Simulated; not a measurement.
# Optical spectrum of MoO2F2 (model structure), level by level, part 2 of 2

Settings are changed, step by step, from a base run on MoO2F2 (model structure). The structure is a model built here, which may or may not match a known phase.

DFT, PBE, plane-wave PAW, default files, scalar-relativistic, independent-particle optical response without local fields.

So far. Step 4 (Functional LDA): The static polarisability goes from 1.37 to 1.39 Å, the least direct gap goes from 4.13 to 4.10 eV, the onset goes from 4.13 to 4.10 eV and the strongest peak goes from 5.07 to 5.05 eV, at about the same cost. Step 5 (Scissors of 0.8 eV): The static polarisability goes from 1.37 to 1.22 Å, the least direct gap goes from 4.13 to 4.93 eV, the onset goes from 4.13 to 4.93 eV and the strongest peak goes from 5.07 to 5.87 eV, at about the same cost.

### 7. Biaxial strain, x -4.0 %, y -4.0 % (continued)

The absorbance of the free sheet has structure finer than the step of the table below, so its rows give means over 1 eV, whole bins alone (the curve runs from 0 to 20 eV). Peaks (eV: height): base run 4.4: 16.7, 5.0: 25.6, 7.2: 16.4; biaxial strain, x -4.0 %, y -4.0 % 5.2: 14.0, 5.5: 24.7, 7.7: 13.7, 8.6: 8.97.

The runs together. Table of absorbance of the free sheet by photon energy; means over each step:

```tsv
photon energy (eV)	base run (%)	biaxial strain, x -4.0 %, y -4.0 % (%)
3	0	0
4	3.81	0
5	9.43	7.98
6	2.09	7.84
7	6.97	2.53
8	5.76	7.79
9	4.99	6.49
10	3.41	5.48
11	2.57	4.24
12	2.43	3.07
13	2.29	2.69
14	2.61	3.02
15	2.76	3.00
16	3.21	3.90
17	3.56	3.36
18	3.86	3.93
19	4.07	4.09
```

The static polarisability goes from 1.37 to 1.27 Å, the least direct gap goes from 4.13 to 4.61 eV, the onset goes from 4.13 to 4.62 eV and the strongest peak goes from 5.07 to 5.51 eV, at about the same cost.

### 8. Line width, 0.3 eV

Only the lines' width or shape changes, not the transitions.

File input.yaml:

```yaml
crystal:
  lattice:
    - [4.0043688988, 0.0017534485, 0.0]
    - [-0.0150540389, 4.0043409855, 0.0]
    - [0.0, 0.0, 18.56]
  atoms:
    - { symbol: Mo, position: [0.0169050229, -0.0169050229, 0.5] }
    - { symbol: F, position: [0.9238356226, 0.0761643774, 0.4041780454] }
    - { symbol: F, position: [0.9238356226, 0.0761643774, 0.5958219546] }
    - { symbol: O, position: [0.4446912238, 0.0322720619, 0.5] }
    - { symbol: O, position: [0.9677279381, 0.5553087762, 0.5] }
kpoints:
  mp_grid: { grid: [7, 7, 1] }
scf:
  occupations: { method: fixed }
hamiltonian:
  xc: pbe
  pseudopotentials: { kind: paw }
output:
  optics:
    e_range: [0, 20]
    de: 0.05
    sigma: 0.3
    nscf_kmesh: { grid: [10, 10, 1] }
    bands: { spectra_wanted_up_to: 20 }
```

On the command line:

```bash
$ dft run input.yaml --threads 4 --pin off --max-ram 8192MiB --backend cpu --events-out ev --progress --plain --runs-dir out
```

Numbers of over 12 decimals in the logs are rounded to 6 here.

The program printed:

```text
[...]
Crystal: 5 atoms, lattice volume = 297.607 Å³
Basis set: ecut = 420 eV, 5843 PW (Γ)
Bands: 25, of which v1, the nominal top of the filled ones, is band 20 counted from 1 (19 counted from 0)
[...]
k-points: 16 of 49 (time reversal used)
[...]
SCF 1 converged in 9 iterations: F = -7708.508963 eV  dr2 = 7.73e-12
[...]
SCF converged after 9 iterations
Free energy (F): -7708.508963 eV
[...]
Fermi energy:    -6.096669 eV
[...]
(head of the table of spectra)
# eps_inf(xx yy zz) = 1.927343 1.928498 1.639117
# eps_inf_bands = all
# eps_inf_summed_bands(xx yy zz) = 1.900128 1.901288 1.611986
# eps_inf_completed(xx yy zz) = 1.927343 1.928498 1.639117
# k_sum = mesh_cells
# eps2_relative_error = 0.0005
# eps_inf_relative_error = 0.0045
# f_sum_n_eff(xx yy zz) = 20.907329 20.908596 21.085309 of n_electrons = 40.000000
# f_sum_n_eff_momentum_only(xx yy zz) = 18.492120 18.493001 18.810098
# n_bands = 92
# n_bands_set_by = photon_energy
# valid_up_to_ev = 27.502935
# evaluated_top_ev = 93.900000
# all_electron_strengths = true
# band_completion = completed
# lanczos_steps = 7
# wanted_up_to_ev = 20.000000
# change_inside_cells = 0.0008 (estimated)
```

Elapsed: 15 s, on 4 threads of AMD EPYC 9R45, shared host; peak memory 1.5 GiB.

Numbers from this step:

```
static polarisability along x                         : 1.370 Å
onset (0.5 % absorbance, or the direct gap if higher) : 4.134 eV
strongest absorbance peak                             : 5.045 eV
peak absorbance                                       : 13.69 %
least direct gap on the mesh                          : 4.134 eV
bands summed                                          : 92
spectra valid up to                                   : 27.50 eV
program's estimate of the k-sum error in Im epsilon   : 0.05 %
electrons in the f-sum                                : 20.91
```

The absorbance of the free sheet has structure finer than the step of the table below, so its rows give means over 0.5 eV, whole bins alone (the curve runs from 0 to 20 eV). Peaks (eV: height): base run 4.40: 16.7, 5.05: 25.6, 7.15: 16.4; line width, 0.3 eV 5.05: 13.7, 7.25: 9.58.

The runs together. Table of absorbance of the free sheet by photon energy; means over each step:

```tsv
photon energy (eV)	base run (%)	line width, 0.3 eV (%)
3.0	0	1.8e-5
3.5	0	0.0535
4.0	1.56	2.84
4.5	9.08	8.63
5.0	13.7	12.3
5.5	3.51	5.62
6.0	1.99	2.12
6.5	2.43	2.72
7.0	8.21	7.54
7.5	7.74	8.18
8.0	5.56	5.73
8.5	4.87	4.93
9.0	5.19	5.06
9.5	4.30	4.35
10.0	3.33	3.39
10.5	2.79	2.83
11.0	2.52	2.55
11.5	2.49	2.46
12.0	2.41	2.42
12.5	2.43	2.39
13.0	2.07	2.20
13.5	2.69	2.56
14.0	2.57	2.60
14.5	2.45	2.47
15.0	2.65	2.71
15.5	3.19	3.22
16.0	3.46	3.33
16.5	3.11	3.22
17.0	3.68	3.61
17.5	3.86	3.82
18.0	3.82	3.82
18.5	3.63	3.77
19.0	4.19	4.13
19.5	4.68	4.76
```

The static polarisability stays at 1.37 Å, the least direct gap stays at 4.13 eV, the onset stays at 4.13 eV and the strongest peak goes from 5.07 to 5.05 eV, at about the same cost.

### 9. Cost and result

Missteps, static runs and runs along another axis are left out of this table.

Times are for 4 threads of AMD EPYC 9R45, shared host. Results by setting:

```tsv
no.	run	static polarisability along x (Å)	onset (0.5 % absorbance, or the direct gap if higher) (eV)	least direct gap on the mesh (eV)	strongest absorbance peak (eV)	time	memory (GiB)
1	spectrum	1.368	4.134	4.134	5.075	17 s	1.4
2	functional LDA	1.393	4.102	4.102	5.048	17 s	1.5
3	scissors of 0.8 eV	1.218	4.934	4.934	5.874	16 s	1.4
4	biaxial strain, x -4.0 %, y -4.0 %	1.267	4.621	4.606	5.506	15 s	1.4
5	line width, 0.3 eV	1.370	4.134	4.134	5.045	15 s	1.5
```

### 10. Summary of results

```yaml
static_polarisability_along_x: 1.37 Å
onset_0p5_absorbance_or_the_direct_gap_if_higher: 4.13 eV
strongest_absorbance_peak: 5.07 eV
peak_absorbance: 26.1 %
```

In words: The static polarisability, missteps apart, moves most in “scissors of 0.8 eV” (-11 %), “biaxial strain, x -4.0 %, y -4.0 %” (-7 %) and “functional LDA” (+2 %). It changes by under 1 % in “line width, 0.3 eV”. Lines 0.05 eV wide carry a tail of absorption under the direct gap, past the threshold already at 4.02 eV. Across the runs of step 9 the static polarisability along x runs from 1.22 Å (scissors of 0.8 eV) to 1.39 Å (functional LDA). Excitons and phonon-assisted transitions are missing, and so are local fields; PBE gaps are as a rule too small, which pulls the onset down and the polarisability up. In the base run ε includes the program's bounded estimate of what the bands above those summed add. In the base run the cell is 18.6 Å high, and the in-plane polarisability is (ε − 1) times that height over 4π; a run in another cell uses its own height.

[Logs are printed without paths, hosts, clocks, repeated set-up lines and the standing remarks that a program may print on its own settings, such as how far it seeks lower states.]

[Hosts, paths, dates, database ids (printed as entryN), source tags and the programs' standing remarks are cut or masked in the printed files.]
